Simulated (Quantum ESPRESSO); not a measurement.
# Angle-resolved view of bilayer GeS, part 4 of 10

Wanted: the bands by layer, the work function or ionisation potential, and valence spectra of bilayer GeS.

Quantum ESPRESSO 7.5; DFT, PBEsol, plane waves, ultrasoft GBRV pseudopotentials, scalar-relativistic (the session's first sound run).

So far, gap on the k-mesh (eV): step 2 (the crystal that the slab is cut from: self-consistent run) 1.05.

**5. Relaxing the atoms**

System of this step: GeS. The cell holds 8 atoms: 4 Ge and 4 S. Cell: a = 3.646 Å, b = 4.299 Å, c = 22.922 Å, α = 90.0°, β = 90.0°, γ = 90.0°. It derives from GeS. How the cell was made: sheets cut from a layered crystal; 2 sheets. Regions: L1, 2 atoms (1 S and 1 Ge); L2, 2 atoms (1 Ge and 1 S); L3, 2 atoms (1 S and 1 Ge); rest, 2 atoms (1 S and 1 Ge). Vacuum lies along c.

The cut or typed positions aren't at rest, and spectra shift with geometry, so the relaxation comes first. A dispersion term is on, which sets the spacing of the sheets.

relax.in

```
&control
  calculation = 'relax'
  prefix = 'pes'
  outdir = './tmp'
  pseudo_dir = './pp'
  tprnfor = .true.
  nstep = 45
  forc_conv_thr = 0.00117
/
&system
  ibrav = 0
  nat = 8
  ntyp = 2
  ecutwfc = 40.0
  ecutrho = 200.0
  occupations = 'smearing'
  nbnd = 48
  smearing = 'fd'
  degauss = 0.00147
  vdw_corr = 'dft-d3'
  dftd3_version = 4
/
&electrons
  conv_thr = 4.8e-08
  mixing_beta = 0.3
  electron_maxstep = 120
  mixing_mode = 'local-TF'
/
&ions
/
ATOMIC_SPECIES
Ge 72.6300 ge_pbesol_v1.4.uspp.F.UPF
S 32.0600 s_pbesol_v1.4.uspp.F.UPF
CELL_PARAMETERS angstrom
 3.646000000 0.000000000 0.000000000
 0.000000000 4.299000000 0.000000000
 0.000000000 0.000000000 22.921539800
ATOMIC_POSITIONS crystal
Ge 0.750000000 0.872300000 0.672796851
S 0.250000000 0.502300000 0.659810795
S 0.750000000 0.002300000 0.568816952
Ge 0.250000000 0.372300000 0.555830896
Ge 0.750000000 0.627700000 0.444169104
S 0.250000000 0.997700000 0.431183048
S 0.750000000 0.497700000 0.340189205
Ge 0.250000000 0.127700000 0.327203149
K_POINTS automatic
6 6 1 0 0 0
```

On the command line:

```
OMP_NUM_THREADS=1 mpirun -n 4 pw.x -nk 4 -in relax.in > relax.out
```

The program printed:

```text
[banner, memory and clock lines left out]
Program PWSCF v.7.5 starts

          URL

     Message from routine setup:
     using ibrav=0 with symmetry is DISCOURAGED, use correct ibrav instead

     G-vector sticks info

     bravais-lattice index     =            0
     lattice parameter (alat)  =       6.8899  a.u.
     unit-cell volume          =    2424.5129 (a.u.)^3
     number of atoms/cell      =            8
     number of atomic types    =            2
     number of electrons       =        80.00
     number of Kohn-Sham states=           48
     kinetic-energy cutoff     =      40.0000  Ry
     charge density cutoff     =     200.0000  Ry
     scf convergence threshold =      4.8E-08
     mixing beta               =       0.3000
     number of iterations used =            8  local-TF  mixing
     energy convergence thresh.=      1.0E-04
     force convergence thresh. =      1.2E-03
     Exchange-correlation= SLA  PW   PSX  PSC
                           (   1   4  10   8   0   0   0)
     nstep                     =           45

     celldm(1)=   6.889941  celldm(2)=   0.000000  celldm(3)=   0.000000
     celldm(4)=   0.000000  celldm(5)=   0.000000  celldm(6)=   0.000000

     crystal axes: (cart. coord. in units of alat)
               a(1) = (   1.000000   0.000000   0.000000 )
               a(2) = (   0.000000   1.179100   0.000000 )
               a(3) = (   0.000000   0.000000   6.286764 )

     reciprocal axes: (cart. coord. in units 2 pi/alat)
               b(1) = (  1.000000  0.000000  0.000000 )
               b(2) = (  0.000000  0.848104  0.000000 )
               b(3) = (  0.000000  0.000000  0.159064 )

     PseudoPot. # 1 for Ge read from file:
     ./pp/ge_pbesol_v1.4.uspp.F.UPF
     Pseudo is Ultrasoft + core correction, Zval = 14.0
     Generated by new atomic code, or converted to UPF format
     Using radial grid of  873 points,  6 beta functions with:
                l(1) =   0
                l(2) =   0
                l(3) =   1
                l(4) =   1
                l(5) =   2
                l(6) =   2
     Q(r) pseudized with  8 coefficients,  rinner =    1.400   1.400   1.400
                                                       1.400   1.400

     PseudoPot. # 2 for S  read from file:
     ./pp/s_pbesol_v1.4.uspp.F.UPF
     Pseudo is Ultrasoft + core correction, Zval =  6.0
     Generated by new atomic code, or converted to UPF format
     Using radial grid of  907 points,  6 beta functions with:
                l(1) =   0
                l(2) =   0
                l(3) =   1
                l(4) =   1
                l(5) =   2
                l(6) =   2
     Q(r) pseudized with  8 coefficients,  rinner =    1.300   1.300   1.300
                                                       1.300   1.300

     atomic species   valence    mass     pseudopotential
     Ge               14.00    72.63000     Ge( 1.00)
     S                 6.00    32.06000     S ( 1.00)

      4 Sym. Ops., with inversion, found ( 2 have fractional translation)

   Cartesian axes

     site n.     atom                  positions (alat units)
         1        Ge     tau(   1) = (   0.7500000   1.0285293   4.2297147  )
         2        S      tau(   2) = (   0.2500000   0.5922621   4.1480744  )
         3        S      tau(   3) = (   0.7500000   0.0027119   3.5760177  )
         4        Ge     tau(   4) = (   0.2500000   0.4389791   3.4943774  )
         5        Ge     tau(   5) = (   0.7500000   0.7401213   2.7923861  )
         6        S      tau(   6) = (   0.2500000   1.1763885   2.7107459  )
         7        S      tau(   7) = (   0.7500000   0.5868383   2.1386891  )
         8        Ge     tau(   8) = (   0.2500000   0.1505711   2.0570488  )

     DFT-D3 Dispersion Correction (3-body terms):
       Reference C6 values for interpolation:

         atom   Coordination number   C6
         S          0.000           268.01
         S          0.995           261.99
         S          1.990           251.62
         Ge         0.000           727.09
         Ge         0.943           633.70
         Ge         1.945           573.31
         Ge         2.919           459.90
         Ge         3.897           360.58

       Values used:

         atom   Coordination number  R0_AB[au]  C6      C8
         Ge         3.122            3.649    450.16  41461.24
         S          3.113            3.128    251.62  12327.26
         S          3.254            3.128    251.62  12327.25
         Ge         3.470            3.649    396.53  36521.81
         Ge         3.470            3.649    396.53  36521.81
         S          3.254            3.128    251.62  12327.25
         S          3.113            3.128    251.62  12327.26
         Ge         3.122            3.649    450.16  41461.24

         Molecular C6 ( Ry / a.u.^6 ) =     21174.76

     number of k points=    16  Fermi-Dirac smearing, width (Ry)=  0.0015
                       cart. coord. in units 2pi/alat
        k(    1) = (   0.0000000   0.0000000   0.0000000), wk =   0.0555556
        k(    2) = (   0.0000000   0.1413507   0.0000000), wk =   0.1111111
        k(    3) = (   0.0000000   0.2827014   0.0000000), wk =   0.1111111
        k(    4) = (   0.0000000  -0.4240521   0.0000000), wk =   0.0555556
        k(    5) = (   0.1666667   0.0000000   0.0000000), wk =   0.1111111
        k(    6) = (   0.1666667   0.1413507   0.0000000), wk =   0.2222222
        k(    7) = (   0.1666667   0.2827014   0.0000000), wk =   0.2222222
        k(    8) = (   0.1666667  -0.4240521   0.0000000), wk =   0.1111111
        k(    9) = (   0.3333333   0.0000000   0.0000000), wk =   0.1111111
        k(   10) = (   0.3333333   0.1413507   0.0000000), wk =   0.2222222
        k(   11) = (   0.3333333   0.2827014   0.0000000), wk =   0.2222222
        k(   12) = (   0.3333333  -0.4240521   0.0000000), wk =   0.1111111
        k(   13) = (  -0.5000000   0.0000000   0.0000000), wk =   0.0555556
        k(   14) = (  -0.5000000   0.1413507   0.0000000), wk =   0.1111111
        k(   15) = (  -0.5000000   0.2827014   0.0000000), wk =   0.1111111
        k(   16) = (  -0.5000000  -0.4240521   0.0000000), wk =   0.0555556

     Dense  grid:   115713 G-vectors     FFT dimensions: (  32,  40, 200)

     Smooth grid:    82869 G-vectors     FFT dimensions: (  30,  36, 180)

     Initial potential from superposition of free atoms

     starting charge      79.9966, renormalised to      80.0000

     negative rho (up, down):  2.765E-04 0.000E+00
     Starting wfcs are   52 randomized atomic wfcs

[...]
new conv_thr            =       0.0000000005 Ry

ATOMIC_POSITIONS (crystal)
[...]
XML data file
     NEW-OLD atomic charge density approx. for the potential

[...]
per-process dynamical memory:   163.5 Mb

     Self-consistent Calculation

[...]
Threshold (ethr) on eigenvalues was too large:
     Diagonalizing with lowered threshold

[...]
total energy              =    -949.07947441 Ry
[...]
ethr =  7.17E-12,  avg # of
[... cut ...]
imated scf accuracy    <          5.0E-10 Ry

[...]
End of self-consistent calculation

[...]
k = 0.0000-0.4241 0.0000 ( 10368 PWs)   bands (ev):

[...]
k = 0.1667-0.4241 0.0000 ( 10328 PWs)   bands (ev):

[...]
k = 0.3333-0.4241 0.0000 ( 10386 PWs)   bands (ev):

[...]
k =-0.5000 0.0000 0.0000 ( 10370 PWs)   bands (ev):

[...]
k =-0.5000 0.1414 0.0000 ( 10368 PWs)   bands (ev):

[...]
k =-0.5000 0.2827 0.0000 ( 10378 PWs)   bands (ev):

[...]
k =-0.5000-0.4241 0.0000 ( 10428 PWs)   bands (ev):

[...]
the Fermi energy is     1.1953 ev

!    total energy              =    -949.08011373 Ry
     estimated scf accuracy    <          3.2E-10 Ry
     smearing contrib. (-TS)   =      -0.00000000 Ry
     internal energy E=F+TS    =    -949.08011373 Ry

     The total energy is F=E-TS. E is the sum of the following terms:
     one-electron contribution =   -3857.80067056 Ry
     hartree contribution      =    1972.76039051 Ry
     xc contribution           =    -263.62658023 Ry
     ewald contribution        =    1199.71061632 Ry
     DFT-D3 Dispersion         =      -0.12386977 Ry

     convergence has been achieved in  11 iterations

[...]
Forces acting on atoms (cartesian axes, Ry/au):

     atom    1 type  1   force =    -0.00000000    0.00013730    0.00163196
     atom    2 type  2   force =     0.00000000    0.00009075   -0.00242675
     atom    3 type  2   force =     0.00000000    0.00006223   -0.00166935
     atom    4 type  1   force =     0.00000000    0.00021698    0.00023819
     atom    5 type  1   force =     0.00000000   -0.00021698   -0.00023819
     atom    6 type  2   force =     0.00000000   -0.00006223    0.00166935
     atom    7 type  2   force =     0.00000000   -0.00009075    0.00242675
     atom    8 type  1   force =     0.00000000   -0.00013730   -0.00163196

     Total force =     0.004790     Total SCF correction =     0.000074
     Energy error            =      4.0E-05 Ry
     Gradient error          =      2.4E-03 Ry/Bohr

     number of scf cycles    =  16
     number of bfgs steps    =  15

     energy             old  =    -949.0800733284 Ry
     energy             new  =    -949.0801137339 Ry

     CASE: energy            _new < energy            _old

     new trust radius        =       0.0164629433 bohr
     new conv_thr            =       0.0000000005 Ry

ATOMIC_POSITIONS (crystal)
Ge               0.7500000000        0.8792054930        0.6678753319
S                0.2500000000        0.5001309528        0.6590702096
S                0.7500000000       -0.0012961343        0.5660211430
Ge               0.2500000000        0.3754976010        0.5557811547
Ge               0.7500000000        0.6245023990        0.4442188453
S                0.2500000000        1.0012961343        0.4339788570
S                0.7500000000        0.4998690472        0.3409297904
Ge               0.2500000000        0.1207945070        0.3321246681

     XML data file
     NEW-OLD atomic charge density approx. for the potential

[...]
per-process dynamical memory:   163.5 Mb

     Self-consistent Calculation

     iteration #  1     ecut=    40.00 Ry     beta= 0.30
[...]
Threshold (ethr) on eigenvalues was too large:
     Diagonalizing with lowered threshold

     Davidson diagonalization with overlap
     ethr =  2.78E-08,  avg # of iterations =  3.9

     negative rho (up, down):  8.765E-05 0.000E+00

     total energy              =    -949.08017105 Ry
     estimated scf accuracy    <       0.00002352 Ry

     iteration #  2     ecut=    40.00 Ry     beta= 0.30
     Davidson diagonalization with overlap
     ethr =  2.94E-08,  avg # of iterations =  1.0

     negative rho (up, down):  1.175E-04 0.000E+00

     total energy              =    -949.08016763 Ry
     estimated scf accuracy    <       0.00001400 Ry

     iteration #  3     ecut=    40.00 Ry     beta= 0.30
     Davidson diagonalization with overlap
     ethr =  1.75E-08,  avg # of iterations =  2.0

     negative rho (up, down):  1.006E-04 0.000E+00

     total energy              =    -949.08016909 Ry
     estimated scf accuracy    <       0.00000014 Ry

     iteration #  4     ecut=    40.00 Ry     beta= 0.30
     Davidson diagonalization with overlap
     ethr =  1.72E-10,  avg # of iterations =  4.9

     negative rho (up, down):  9.052E-05 0.000E+00

     total energy              =    -949.08016911 Ry
     estimated scf accuracy    <       0.00000009 Ry

     iteration #  5     ecut=    40.00 Ry     beta= 0.30
     Davidson diagonalization with overlap
     ethr =  1.14E-10,  avg # of iterations =  2.0

     negative rho (up, down):  8.535E-05 0.000E+00

     total energy              =    -949.08016910 Ry
     estimated scf accuracy    <       0.00000003 Ry

     iteration #  6     ecut=    40.00 Ry     beta= 0.30
     Davidson diagonalization with overlap
     ethr =  3.75E-11,  avg # of iterations =  2.1

     negative rho (up, down):  8.328E-05 0.000E+00

     total energy              =    -949.08016910 Ry
     estimated scf accuracy    <          1.7E-09 Ry

     iteration #  7     ecut=    40.00 Ry     beta= 0.30
     Davidson diagonalization with overlap
     ethr =  2.12E-12,  avg # of iterations =  3.9

     negative rho (up, down):  8.044E-05 0.000E+00

     total energy              =    -949.08016910 Ry
     estimated scf accuracy    <          9.3E-10 Ry

     iteration #  8     ecut=    40.00 Ry     beta= 0.30
     Davidson diagonalization with overlap
     ethr =  1.16E-12,  avg # of iterations =  2.0

     negative rho (up, down):  7.637E-05 0.000E+00

     End of self-consistent calculation

[...]
k = 0.0000 0.1414 0.0000 ( 10295 PWs)   bands (ev):

[...]
k = 0.0000 0.2827 0.0000 ( 10320 PWs)   bands (ev):

[...]
k = 0.0000-0.4241 0.0000 ( 10368 PWs)   bands (ev):

[...]
k = 0.1667 0.0000 0.0000 ( 10348 PWs)   bands (ev):

[...]
k = 0.1667 0.1414 0.0000 ( 10334 PWs)   bands (ev):

[...]
k = 0.1667 0.2827 0.0000 ( 10371 PWs)   bands (ev):

[...]
k = 0.1667-0.4241 0.0000 ( 10328 PWs)   bands (ev):

[...]
k = 0.3333 0.0000 0.0000 ( 10384 PWs)   bands (ev):

[...]
k = 0.3333 0.1414 0.0000 ( 10369 PWs)   bands (ev):

[...]
-7.9035  -7.5223  -6.5478  -6.2526  -4.0570  -3.7893  -3.4811  -2.8830
    -2.1789  -2.0491  -1.7471  -1.5022  -1.0939  -0.5754  -0.0658  -0.0280
     2.4534   2.7426   2.8876   3.1651   3.6023   3.9792   4.4499   4.6330

          k = 0.3333 0.2827 0.0000 ( 10362 PWs)   bands (ev):

   -23.6587 -23.6569 -23.6447 -23.6427 -23.6214 -23.6195 -23.6149 -23.6086
   -23.5926 -23.5915 -23.5663 -23.5662 -23.5557 -23.5556 -23.5295 -23.5295
   -23.5218 -23.5217 -23.5039 -23.5039 -12.5862 -12.3922 -11.8335 -11.7421
    -7.7160  -7.2454  -6.7649  -6.5514  -4.5978  -4.2842  -3.6769  -3.2865
    -3.0070  -2.5221  -2.0713  -1.5876  -1.4304  -0.6992  -0.4305  -0.0500
     2.6653   3.5875   4.1252   4.3174
```

Run time: 19 min. Hardware: 4 MPI ranks of Intel Xeon Platinum 8488C (Sapphire Rapids), shared host; 76 min of CPU time.

Relaxation path:

```
step  energy less that of the first step (eV)  largest force (eV/Å)
   1                                   0.0000                0.3249
   2                                  -0.0053                0.2777
   3                                  -0.0099                0.2189
   4                                  -0.0150                0.1425
   5                                  -0.0189                0.1404
   6                                  -0.0203                0.1644
   7                                  -0.0222                0.1613
   8                                  -0.0249                0.1208
   9                                  -0.0271                0.0976
  10                                  -0.0282                0.0906
  11                                  -0.0291                0.0549
  12                                  -0.0295                0.0335
  13                                  -0.0298                0.0537
  14                                  -0.0301                0.0613
  15                                  -0.0304                0.0637
  16                                  -0.0309                0.0624
  17                                  -0.0317                0.0573
  18                                  -0.0326                0.0602
  19                                  -0.0337                0.0574
  20                                  -0.0344                0.0501
  21                                  -0.0347                0.0420
  22                                  -0.0350                0.0307
```

The atoms that moved most (Å):

```csv
atom,dx,dy,dz,length
Ge1,0.000,0.032,-0.153,0.157
Ge8,0.000,-0.032,0.153,0.157
S3,0.000,0.002,-0.109,0.109
S6,0.000,-0.002,0.109,0.109
S7,0.000,0.000,0.085,0.085
S2,0.000,0.000,-0.085,0.085
Ge5,0.000,-0.024,0.063,0.067
Ge4,0.000,0.024,-0.063,0.067
```

A gap read on the k-mesh alone can miss the band edges.

Numbers from this step:

- free energy: -12912.8968 eV
- Fermi energy: 1.223 eV
- gap on the k-mesh: 1.386 eV

The relaxation ends 4.4 meV an atom lower, with a largest force of 0.031 eV/Å.

(Continued in part 5 of 10.)

[Logs are printed without paths, hosts, clocks, repeated set-up lines and the standing remarks that a program may print on its own settings, such as how far it seeks lower states.]

[Hosts, paths, dates, database ids (printed as entryN), source tags and the programs' standing remarks are cut or masked in the printed files.]

[Maps of the electrostatic potential energy from the unnamed code leave out the sawtooth potential of an applied field or a dipole correction, so their vacuum need not be flat; work functions include it.]
